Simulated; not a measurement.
# An electron started on one K atom in KLuS2 (R-3m)

Question: is an added electron in KLuS2 (R-3m) a free carrier or a small polaron? The trial puts it on one K atom. The model is a cell of 128 host atoms; several levels of theory are compared, with their cost.

Program: an electronic-structure code. Level of theory: plane-wave PAW DFT, PBE0 form with 0.196 exact exchange; relaxation of all atoms of a supercell at fixed charge in a uniform background. Results are calculated unless marked as measured.

In doubt: the hybrid run may have settled on a false gap or state, so the values of those runs are not to be relied on; a hybrid run on one k-point, which bears on gaps, levels and energies.

**1. The starting structure**

The cell holds 128 atoms: 32 K, 32 Lu and 64 S. Cell: a = 15.643 Å, b = 15.643 Å, c = 15.158 Å, α = 75.0°, β = 75.0°, γ = 60.0°. It derives from KLuS2 (space group R-3m). Nearest the centre at fractional (0.500, 0.500, 0.500): K85 at 0.00 Å, S44 at 3.23 Å, S79 at 3.23 Å, S87 at 3.23 Å, S52 at 3.23 Å, S76 at 3.23 Å, S55 at 3.23 Å, K77 at 3.91 Å. The cell carries charge −1.

Known beforehand: the electronic dielectric constant, (5.62, 5.62, 4.22), and the static one, (14.25, 14.25, 7.76), computed on the host (DFPT, PBEsol).

The cell's shortest repeat is 15.2 Å.

The centre named in tables marks the trial (one K atom), and distances without another origin count from it. The distances above are those of the displaced start.

**2. Relaxation with the electron, PBE0 (α = 0.196)**

A share of exact exchange removes much of the self-interaction that would spread the carrier over the cell. Its share α is set to 1/ε∞ of the host. A carrier doesn't trap itself from the perfect lattice, where equivalent sites compete, so the atoms around the trial site start displaced and the spin starts there. The total moment is locked to that of one carrier.

File qm1_M1_trap.hrelax/input.yaml:

```yaml
crystal:
  lattice:
    - [-7.82174681, 13.54766288, 3.0e-08]
    - [-15.64349363, 0.0, 0.0]
    - [-3.91087341, 2.25794378, 14.4693064]
  atoms:
    - { symbol: K, position: [0.0, 0.0, 0.0] }
    - { symbol: Lu, position: [0.125, 0.125, 0.25] }
[... 9 atom lines left out ...]
    - { symbol: S, position: [0.191652, 0.441652, 0.35009] }
[... 7 atom lines left out ...]
    - { symbol: S, position: [0.191652, 0.691652, 0.35009] }
[... 1 atom line left out ...]
    - { symbol: Lu, position: [0.125, 0.625, 0.75] }
    - { symbol: S, position: [0.058348, 0.558348, 0.64991] }
[... 4 atom lines left out ...]
    - { symbol: S, position: [0.191652, 0.941652, 0.35009] }
[... 2 atom lines left out ...]
    - { symbol: S, position: [0.058348, 0.808348, 0.64991] }
[... 4 atom lines left out ...]
    - { symbol: S, position: [0.441652, 0.191652, 0.35009] }
[... 5 atom lines left out ...]
    - { symbol: Lu, position: [0.375, 0.375, 0.25] }
[... 1 atom line left out ...]
    - { symbol: S, position: [0.439789, 0.439812, 0.345321] }
[... 1 atom line left out ...]
    - { symbol: Lu, position: [0.375, 0.375, 0.75] }
    - { symbol: S, position: [0.308348, 0.308348, 0.64991] }
    - { symbol: S, position: [0.441652, 0.441652, 0.85009] }
[... 1 atom line left out ...]
    - { symbol: Lu, position: [0.375, 0.625, 0.25] }
[... 1 atom line left out ...]
    - { symbol: S, position: [0.439789, 0.697738, 0.345321] }
    - { symbol: K, position: [0.25, 0.5, 0.5] }
    - { symbol: Lu, position: [0.375, 0.625, 0.75] }
    - { symbol: S, position: [0.302239, 0.560211, 0.654679] }
[... 2 atom lines left out ...]
    - { symbol: Lu, position: [0.375, 0.875, 0.25] }
[... 1 atom line left out ...]
    - { symbol: S, position: [0.441652, 0.941652, 0.35009] }
    - { symbol: K, position: [0.25, 0.75, 0.5] }
[... 1 atom line left out ...]
    - { symbol: S, position: [0.308348, 0.808348, 0.64991] }
[... 4 atom lines left out ...]
    - { symbol: S, position: [0.691652, 0.191652, 0.35009] }
[... 1 atom line left out ...]
    - { symbol: Lu, position: [0.625, 0.125, 0.75] }
    - { symbol: S, position: [0.558348, 0.058348, 0.64991] }
[... 2 atom lines left out ...]
    - { symbol: Lu, position: [0.625, 0.375, 0.25] }
[... 1 atom line left out ...]
    - { symbol: S, position: [0.697761, 0.439789, 0.345321] }
    - { symbol: K, position: [0.5, 0.25, 0.5] }
    - { symbol: Lu, position: [0.625, 0.375, 0.75] }
    - { symbol: S, position: [0.560211, 0.302262, 0.654679] }
[... 2 atom lines left out ...]
    - { symbol: Lu, position: [0.625, 0.625, 0.25] }
    - { symbol: S, position: [0.558348, 0.558348, 0.14991] }
    - { symbol: S, position: [0.691652, 0.691652, 0.35009] }
    - { symbol: K, position: [0.5, 0.5, 0.5], spin: 1.0 }
    - { symbol: Lu, position: [0.625, 0.625, 0.75] }
    - { symbol: S, position: [0.560211, 0.560188, 0.654679] }
[... 5 atom lines left out ...]
    - { symbol: K, position: [0.5, 0.75, 0.5] }
[... 1 atom line left out ...]
    - { symbol: S, position: [0.558348, 0.808348, 0.64991] }
[... 4 atom lines left out ...]
    - { symbol: S, position: [0.941652, 0.191652, 0.35009] }
[... 2 atom lines left out ...]
    - { symbol: S, position: [0.808348, 0.058348, 0.64991] }
[... 2 atom lines left out ...]
    - { symbol: Lu, position: [0.875, 0.375, 0.25] }
[... 1 atom line left out ...]
    - { symbol: S, position: [0.941652, 0.441652, 0.35009] }
    - { symbol: K, position: [0.75, 0.25, 0.5] }
[... 1 atom line left out ...]
    - { symbol: S, position: [0.808348, 0.308348, 0.64991] }
[... 5 atom lines left out ...]
    - { symbol: K, position: [0.75, 0.5, 0.5] }
[... 1 atom line left out ...]
    - { symbol: S, position: [0.808348, 0.558348, 0.64991] }
[... 8 atom lines left out ...]
    - { symbol: S, position: [0.941652, 0.941652, 0.85009] }
  host:
    repeats: [4, 4, 2]
    atoms:
      - { symbol: K, position: [0.0, 0.0, 0.0] }
      - { symbol: Lu, position: [0.5, 0.5, 0.5] }
      - { symbol: S, position: [0.233393, 0.233393, 0.29982] }
      - { symbol: S, position: [0.766607, 0.766607, 0.70018] }
total_charge: -1
basis:
  ecutwfc: 420
  xc_grid: 2
hamiltonian:
  xc: { preset: pbe0, exx: 0.196 }
kpoints:
  mp_grid: { grid: [1, 1, 1] }
magnetization:
  spin_polarized: true
  initial_magnetization: 1
  spin_locking: { lock_magnetization: hard }
scf:
  occupations: { method: fixed }
  max_iter: 100
output:
  forces: true
  charged_corrections:
    epsilon: [5.62, 5.62, 4.22]
    static_epsilon: [14.25, 14.25, 7.76]
    defect_position: [0.5, 0.5, 0.5]
relax:
  f_tol: 0.03
  max_steps: 45
  random_displacement: { amplitude: 0.02, seed: 3184 }
checkpoint:
  write: "../qm1_M1_trap.hrelax.run"
  compress: false
  write_wavefunctions: true
  write_every: 100000
```

Run with:

```bash
$ dft run input.yaml --threads 32 --pin off --max-ram 84787MiB --backend cuda --events-out ev --progress --plain --runs-dir out --max-vram 78GiB
```

Numbers of over 12 decimals in the logs are rounded to 6 here.

Output:

```text
[... repeated set-up lines and file paths are left out, and long positions are rounded to six places ...]
Engine: dft, aarch64-unknown-linux-gnu
Pseudopotentials: kind: paw
Pseudopotential: K, paw, valence charge 9, recommended cutoff 420 eV (normal), K.paw
Pseudopotential: Lu, paw, valence charge 25, recommended cutoff 420 eV (normal), Lu.paw
Pseudopotential: S, paw, valence charge 6, recommended cutoff 420 eV (normal), S.paw
Functional definition: unnamed
  parameter a_1 = 0.196
  exchange = (1 - a_1)*pbe_x + a_1*exact_x
  correlation = pbe_c
davidson cushion auto → on  (no smearing: the cushion is to keep the highest requested band from converging to the state above it; pin scf.eigensolver.cushion to override)
device memory: the entry about to start is reckoned to put 15.0 GiB on a device that reports 182.5 GiB free (of which the cap on the GPU budget leaves the run 78.0 GiB)
GPU FFT provider: cuFFT
GPU libraries: cuBLAS 13.8.1, cuFFT 12.4.0, cuSOLVER 12.3.2
GPU matrix products: emulated (plane waves: as basis.precision tells), large ones in fixed point in workspaces of 1.00 GiB
Crystal: 128 atoms, lattice volume = 3066.520 Å³
Basis set: ecut = 420 eV, 59993 PW (Γ), exchange–correlation on 216×216×216 points (8 copies of the dense FFT grid, shifted against one another)
Bands: 885, of which v1, the nominal top of the filled ones, is band 737 counted from 1 (736 counted from 0)
Symmetry: 1 space group operations
k-points: 1
Non-local potential: K, projectors of the file, l = 0: 3, l = 1: 2, l = 2: 2
Non-local potential: Lu, projectors of the file, l = 0: 3, l = 1: 2, l = 2: 2, l = 3: 3
Non-local potential: S, projectors of the file, l = 0: 2, l = 1: 2, l = 2: 2
PAW form: soft (Blöchl's): semilocal exchange-correlation on the pseudo side does not see the compensation charge
PAW frozen core: K, regenerated for the run's functional, and the local potential with it (the file was generated under x = pbe(κ = 0.804, μ = 0.219515), c = pbe(β = 0.066725))
PAW frozen core: Lu, regenerated for the run's functional, and the local potential with it (the file was generated under x = pbe(κ = 0.804, μ = 0.219515), c = pbe(β = 0.066725))
PAW frozen core: S, regenerated for the run's functional, and the local potential with it (the file was generated under x = pbe(κ = 0.804, μ = 0.219515), c = pbe(β = 0.066725))
PAW one-centre angular grid: K, 110 points (default); XC on 64 Gauss nodes
PAW one-centre angular grid: Lu, 590 points (default); XC on 64 Gauss nodes
PAW one-centre angular grid: S, 110 points (default); XC on 64 Gauss nodes
Initial density: superposition of atomic densities (chi_scale 0.1, normalization cell, long waves kept (reshape's long-wave potential 0.07 eV rms))
Starting moments: Σ|m| = 1 μB on 1 of 128 sites
Initial wavefunctions: pseudopotential atomic-orbital guess
GPU buffer pool allocated for 1259712 grid points (all kernels)
GPU transforms: local potential and band sums: pruned to the plane-wave sphere, on 108×108×108
Functional: x = pbe(κ = 0.804, μ = 0.219515), c = pbe(β = 0.066725), warm-up for x = 0.804 pbe(κ = 0.804, μ = 0.219515) + 0.196 exact, c = pbe(β = 0.066725)
iter 1 solved again at ethr=2.19e-3 eV; its pass at ethr=1.00e-1 eV (dr2=3.22e1 eV) is discarded
SCF iter   1: F=—  HF=-578613.518264 eV  |Δ(HF+E_count)|=         —  Δρ=1.79e-2 (↑1.74e-2 ↓1.79e-2)  dr2=3.36e1  dr2_m=4.29e-1  M=1.000 μB ∫|m|=1.037 μB  Hψ=15631  reapply=4
preconditioner: auto → none  [insulator: Δε(μ)=0.005 eV  Ē_g=10.732 eV  n_scr=720 (ndim 8)  ℏωp=22.8 eV  f_vac=0.000]
SCF iter   2: F=—  HF=-578604.736136 eV  |Δ(HF+E_count)|=    8.78e0  Δρ=1.03e-2 (↑9.97e-3 ↓1.03e-2)  dr2=1.03e1  dr2_m=2.15e-1  M=1.000 μB ∫|m|=1.048 μB  Hψ=4224
iter 3 solved again at ethr=5.63e-5 eV; its pass at ethr=7.00e-4 eV (dr2=8.30e-1 eV) is discarded
SCF iter   3: F=—  HF=-578603.954080 eV  |Δ(HF+E_count)|=   7.82e-1  Δρ=3.30e-3 (↑3.30e-3 ↓3.29e-3)  dr2=8.41e-1  dr2_m=3.21e-2  M=1.000 μB ∫|m|=1.082 μB  Hψ=9548
SCF iter   4: F=—  HF=-578604.280785 eV  |Δ(HF+E_count)|=   3.27e-1  Δρ=1.55e-3 (↑1.55e-3 ↓1.55e-3)  dr2=3.27e-1  dr2_m=6.19e-3  M=1.000 μB ∫|m|=1.110 μB  Hψ=4780
SCF iter   5: F=—  HF=-578604.450841 eV  |Δ(HF+E_count)|=   1.70e-1  Δρ=1.01e-3 (↑1.01e-3 ↓9.87e-4)  dr2=7.00e-1  dr2_m=1.10e-3  M=1.000 μB ∫|m|=1.128 μB  Hψ=5064
SCF iter   6: F=—  HF=-578604.382143 eV  |Δ(HF+E_count)|=   6.87e-2  Δρ=4.35e-4 (↑4.35e-4 ↓4.26e-4)  dr2=1.49e-1  dr2_m=6.15e-5  M=1.000 μB ∫|m|=1.139 μB  Hψ=5364
SCF iter   7: F=—  HF=-578604.359792 eV  |Δ(HF+E_count)|=   2.24e-2  Δρ=2.06e-4 (↑2.06e-4 ↓2.00e-4)  dr2=4.28e-3  dr2_m=8.08e-6  M=1.000 μB ∫|m|=1.143 μB  Hψ=4197
SCF iter   8: F=—  HF=-578604.365216 eV  |Δ(HF+E_count)|=   5.42e-3  Δρ=8.90e-5 (↑8.90e-5 ↓8.66e-5)  dr2=1.49e-3  dr2_m=2.79e-6  M=1.000 μB ∫|m|=1.147 μB  Hψ=6237
SCF iter   9: F=—  HF=-578604.365125 eV  |Δ(HF+E_count)|=   9.06e-5  Δρ=4.80e-5 (↑4.79e-5 ↓4.80e-5)  dr2=3.83e-4  dr2_m=4.76e-7  M=1.000 μB ∫|m|=1.151 μB  Hψ=4741
SCF iter  10: F=—  HF=-578604.364979 eV  |Δ(HF+E_count)|=   1.46e-4  Δρ=1.66e-5 (↑1.64e-5 ↓1.66e-5)  dr2=4.18e-5  dr2_m=3.52e-7  M=1.000 μB ∫|m|=1.151 μB  Hψ=5011
SCF iter  11: F=—  HF=-578604.364974 eV  |Δ(HF+E_count)|=   5.44e-6  Δρ=9.60e-6 (↑9.60e-6 ↓9.31e-6)  dr2=2.72e-5  dr2_m=1.68e-7  M=1.000 μB ∫|m|=1.152 μB  Hψ=5999
SCF iter  12: F=—  HF=-578604.364969 eV  |Δ(HF+E_count)|=   4.93e-6  Δρ=4.97e-6 (↑4.97e-6 ↓4.50e-6)  dr2=1.88e-6  dr2_m=1.17e-7  M=1.000 μB ∫|m|=1.152 μB  Hψ=4625
SCF iter  13: F=—  HF=-578604.364970 eV  |Δ(HF+E_count)|=   1.56e-6  Δρ=2.65e-6 (↑2.65e-6 ↓2.05e-6)  dr2=8.02e-7  dr2_m=4.39e-8  M=1.000 μB ∫|m|=1.153 μB  Hψ=5799
SCF iter  14: F=—  HF=-578604.364970 eV  |Δ(HF+E_count)|=   5.15e-8  Δρ=1.79e-6 (↑1.79e-6 ↓1.03e-6)  dr2=4.11e-7  dr2_m=3.02e-8  M=1.000 μB ∫|m|=1.153 μB  Hψ=5190
SCF iter  15: F=—  HF=-578604.364971 eV  |Δ(HF+E_count)|=   1.27e-7  Δρ=1.46e-6 (↑1.46e-6 ↓6.23e-7)  dr2=2.61e-7  dr2_m=2.01e-8  M=1.000 μB ∫|m|=1.153 μB  Hψ=4833
SCF iter  16: F=-578604.364971 eV  HF=-578604.364971 eV  |Δ(HF+E_count)|=   4.53e-8  Δρ=1.24e-6 (↑1.24e-6 ↓3.92e-7)  dr2=7.12e-8  dr2_m=1.45e-8  M=1.000 μB ∫|m|=1.153 μB  Hψ=4478
SCF 1 converged in 16 iterations: F = -578604.364971 eV  dr2 = 7.12e-8
  greatest PAW one-centre occupation: 0.998 electrons in one spin orbital (limit 2), on the Lu atom at site 105 (counted from 0), in its partial waves of l = 0
the semilocal start has a gap of 0.021 eV: under exact exchange another state, often on complex orbitals, can lie lower than the one that it leads to. A single point with scf.lower_state_search: full and scf.eigensolver.gamma_real: false can look for it
[...]
SCF iter   3: F=—  HF=-578620.123339 eV  |Δ(HF+E_count)|=   1.10e-5  Δρ=5.37e-6 (↑5.34e-6 ↓5.37e-6)  dr2=4.01e-6  dr2_m=2.98e-9  M=1.000 μB ∫|m|=1.200 μB  Hψ=5727
SCF iter   4: F=—  HF=-578620.123335 eV  |Δ(HF+E_count)|=   3.97e-6  Δρ=5.33e-6 (↑5.29e-6 ↓5.33e-6)  dr2=3.67e-6  dr2_m=1.64e-9  M=1.000 μB ∫|m|=1.200 μB  Hψ=6119
SCF iter   5: F=—  HF=-578620.123335 eV  |Δ(HF+E_count)|=   4.18e-7  Δρ=4.15e-6 (↑4.15e-6 ↓4.11e-6)  dr2=1.51e-6  dr2_m=9.05e-10  M=1.000 μB ∫|m|=1.200 μB  Hψ=4584
SCF iter   6: F=—  HF=-578620.123335 eV  |Δ(HF+E_count)|=   1.64e-7  Δρ=2.45e-6 (↑2.45e-6 ↓2.40e-6)  dr2=6.95e-7  dr2_m=4.49e-10  M=1.000 μB ∫|m|=1.200 μB  Hψ=4523
SCF iter   7: F=—  HF=-578620.123335 eV  |Δ(HF+E_count)|=   1.59e-7  Δρ=9.88e-7 (↑9.88e-7 ↓9.50e-7)  dr2=1.00e-7  dr2_m=2.47e-10  M=1.000 μB ∫|m|=1.200 μB  Hψ=4351
SCF iter   8: F=-578620.123335 eV  HF=-578620.123335 eV  |Δ(HF+E_count)|=   1.76e-8  Δρ=2.81e-7 (↑2.81e-7 ↓2.60e-7)  dr2=1.62e-8  dr2_m=1.37e-10  M=1.000 μB ∫|m|=1.200 μB sched 6.44e-12)  Hψ=4350
SCF 3 converged in 8 iterations: F = -578620.123335 eV  dr2 = 1.62e-8
  Residual-converged pass: ⟨swp⟩=3.0  Hψ=4190  notcnv=0  max |occ|·‖R‖ = 3.0e-6 eV (tolerance 6.7e-6 eV)  dr2=1.51e-8  dr2_m=1.37e-10  dr2_onsite=1.89e-9  max |Δocc| = 0.0e0
hybrid outer 2: dexx = +4.995e-5 eV, tail = 5.82e-7 eV, Δε = 2.95e-3 eV (about 6.77e-5 eV left of the loop's levels), ΔF = 8.12e-3 eV/Å (tail 1.51e-3)
WARN: the filled states extend beyond the cell (their overlap across the Brillouin zone is 0.002, against 0 in a metal and nearly 1 for localised states). With one k-point a hybrid's gap, moments and forces can then be wrong. [...]
this state was not tested for a lower state beside it, because the functional holds exact exchange (a hybrid, or Hartree-Fock), whose exchange loop this test does not read (fock_operator); [...]
relax step   1: F+E_penalty+E_count = -578620.12333039 eV  Δ(F+E_penalty+E_count) = +0.000e0 eV  max|allowed force component| = 8.804e-1 eV/Å  Δτ_max = 0.0000 Å  (31 SCF iters, accepted)
[... the SCF cycles and remarks between the steps are left out from here to the last step ...]
relax step   2: F+E_penalty+E_count = -578620.32805734 eV  Δ(F+E_penalty+E_count) = -2.047e-1 eV  max|allowed force component| = 6.310e-1 eV/Å  Δτ_max = 0.1949 Å  (13 SCF iters, dr2 threshold 4.84e-5 eV, accepted)
relax step   3: F+E_penalty+E_count = -578620.74819828 eV  Δ(F+E_penalty+E_count) = -4.201e-1 eV  max|allowed force component| = 2.439e-2 eV/Å  Δτ_max = 0.0752 Å  (15 SCF iters, dr2 threshold 2.49e-5 eV, accepted)
relax step   4: F+E_penalty+E_count = -578620.74820079 eV  Δ(F+E_penalty+E_count) = -2.509e-6 eV  max|allowed force component| = 2.464e-2 eV/Å  Δτ_max = 0.0000 Å  (25 SCF iters, accepted)
relax step   5: F+E_penalty+E_count = -578620.51094064 eV  Δ(F+E_penalty+E_count) = +2.373e-1 eV  max|allowed force component| = 4.181e-1 eV/Å  Δτ_max = 0.0638 Å  (20 SCF iters, rejected (line search))
iter 1 solved again at ethr=1.00e-12 eV; its pass at ethr=1.00e-1 eV (dr2=3.74e-12 eV) is discarded
SCF iter   1: F=—  HF=-578620.748201 eV  |Δ(HF+E_count)|=         —  Δρ=1.59e-8 (↑1.59e-8 ↓1.37e-8)  dr2=6.66e-12  dr2_m=5.14e-12  M=1.000 μB ∫|m|=1.203 μB sched 1.00e-12)  Hψ=8328  reapply=2
SCF iter   2: F=-578620.748201 eV  HF=-578620.748201 eV  |Δ(HF+E_count)|=  1.16e-10  Δρ=1.25e-8 (↑1.25e-8 ↓9.99e-9)  dr2=4.73e-12  dr2_m=3.01e-12  M=1.000 μB ∫|m|=1.203 μB sched 1.00e-12)  Hψ=4056
SCF 18 converged in 2 iterations: F = -578620.748201 eV  dr2 = 4.73e-12
hybrid outer 1: dexx = +1.426e-11 eV, tail = 1.87e-11 eV
SCF iter   1: F=—  HF=-578620.748201 eV  |Δ(HF+E_count)|=         —  Δρ=1.37e-8 (↑1.37e-8 ↓1.01e-8)  dr2=5.45e-12  dr2_m=3.34e-12  M=1.000 μB ∫|m|=1.203 μB sched 5.41e-12)  Hψ=6163  reapply=2
SCF iter   2: F=-578620.748201 eV  HF=-578620.748201 eV  |Δ(HF+E_count)|=    0.00e0  Δρ=1.11e-8 (↑1.11e-8 ↓7.49e-9)  dr2=4.45e-12  dr2_m=2.04e-12  M=1.000 μB ∫|m|=1.203 μB sched 1.00e-12)  Hψ=4059
SCF 19 converged in 2 iterations: F = -578620.748201 eV  dr2 = 4.45e-12
hybrid outer 2: dexx = +1.283e-11 eV, tail = 1.47e-11 eV, Δε = 1.28e-7 eV (about 4.45e-8 eV left of the loop's levels), ΔF = 5.08e-7 eV/Å (tail 1.05e-4)
the filled states extend beyond the cell (their overlap across the Brillouin zone is 0.001, against 0 in a metal and nearly 1 for localised states). With one k-point a hybrid's gap, moments and forces can then be wrong. [...]
this state was not tested for a lower state beside it, because the functional holds exact exchange (a hybrid, or Hartree-Fock), whose exchange loop this test does not read (fock_operator); [...]
relax step   6: F+E_penalty+E_count = -578620.74820079 eV  Δ(F+E_penalty+E_count) = +1.164e-10 eV  max|allowed force component| = 2.464e-2 eV/Å  Δτ_max = 0.0000 Å  (4 SCF iters, accepted)
hybrid SCF converged: 2 outer / 4 inner (+0 warm-up), last move |dexx| = 1.28e-11 eV, tail = 1.47e-11 eV
Magnetization: 1.0000 μB (737.0000 up, 736.0000 down)
Absolute magnetization: 1.2158 μB (∫|ρ↑−ρ↓|, with the PAW one-centre terms)
Spin contamination: 0.0007 ħ² per cell (⟨S²⟩ above its minimum at these occupations)
Per-site moments (μB) at R_I (Å): [(0.00165411, 1.283870), (0.00729514, 1.109645), (0.00121545, 1.111364), [... 6 left out ...]
Free energy (F): -578620.748201 eV
Harris-Foulkes:  -578620.748201 eV  (|F-HF|=0.00e0)
Internal energy: -578620.748201 eV  (E = F + TS)
E sigma→0 (E₀):  -578620.748201 eV
Fermi energy:    9.626742 (↑ 9.626742, ↓ 6.577077) eV
--- Per-component energies (eV) ---
  E_band       = -8398.609389
  E_kinetic    = 28398.187621
  E_local      = -303101.696784  (includes V_loc(G=0)·N_el)
  E_nonlocal   = 20360.829600
  E_hartree    = 128820.468655
  E_xc         = -14436.446842
  E_vxc        = -15800.859131  (∫ρ·V_xc dr)
  E_exx        = -4335.338964  (= α·E_x^exact, valence–valence)
  E_paw        = -297993.337295  (= ΣΔE_a)
  E_vpaw       = 12774.668910  (= ΣTr[D̂ρ^β])
  E_aug_tail   = 0.001007  (compensation charges beyond the density's cutoff)
  E_ewald      = -136367.116139
  E_core_change = 33.700939  (= ΣΔE_core)
  E_smearing   = -0.000000  (= −TS)
  E_closure    = -0.000000  (closes the sum)
  E_deformation_potential = -15.149608  (in the stress; not in F)
  Σ components = -578620.748201   (vs F -578620.748201, Δ=-1.16e-10)
--- Forces (eV/Å), atoms counted from 1 ---
  atom   1  K     -0.00147891    -0.00232216     0.00835211
  atom   2  Lu     0.00713951     0.00638651     0.00265517
  [... 4 atoms left out ...]
  [... 122 more lines of this table ...]
  max |Σ_I F_I| component: 9.20e-6 eV/Å
--- Charged-cell corrections in eV (Makov–Payne, q = -1.000 e, ε = [14.250, 14.250, 7.760]) ---
  F (periodic)     = -578620.748201  (uncorrected; the corrections below are reported, never added to it)
  E_corr1          = +0.118066  (monopole, q²α_M/2ε̄L, of the cell on which ε is isotropic)
  F Makov-Payne    = -578620.630135  (F + E_corr1; no measured alignment; for a localised charge, not one spread in a band: unchecked)
  no potential alignment in this run, which stands beside a crystal: run the host's input off dft write-host-input, and read the two finished runs by dft place-levels (neither reads a slab, a wire or a sheet, whose cell leaves a vacuum)
--- Band table (eV) ---
  k-point 0 ↑: bands = ["-50.4500", "-50.4492", "-50.4485", "-50.4481", "-50.4480", "-50.4475", "-50.4475", "-50.4470", "-50.4467", [... rest cut ...]
  k-point 0 ↓: bands = ["-50.4450", "-50.4442", "-50.4436", "-50.4432", "-50.4430", "-50.4426", "-50.4425", "-50.4421", "-50.4418", [... rest cut ...]
  guard bands above this table: 81 of the run's 885 bands. The solve was not asked for them (output.publish_guard_bands: true or output.eigenvalues: true publishes all)
--- Relaxed structure (6 steps of the walk, 5 accepted, 0 SCFs on fresh bases) ---
  F+E_penalty+E_count = -578620.74820079 eV   max|allowed force component| = 2.464e-2 eV/Å
  atoms:
    - { symbol: K, position: [0.000156, -5.044850584704218e-5, -0.000114] }
    - { symbol: Lu, position: [0.124994, 0.125134, 0.249833] }
    [... 4 atoms left out ...]
  [... 122 more lines of this table ...]
```

Elapsed: 3.7 min, on 1 × NVIDIA GB200 with 32 threads of Arm Neoverse V2, shared host; peak memory 5.7 GiB.

(Part 1 of 2 ends here.)

[Logs are printed without paths, hosts, clocks, repeated set-up lines and the standing remarks that a program may print on its own settings, such as how far it seeks lower states.]

[Hosts, paths, dates, database ids (printed as entryN), source tags and the programs' standing remarks are cut or masked in the printed files.]

[For some hosts the program warned that the k-mesh of the response run may be too coarse for force constants and the static dielectric constant; such warnings are not shown here.]
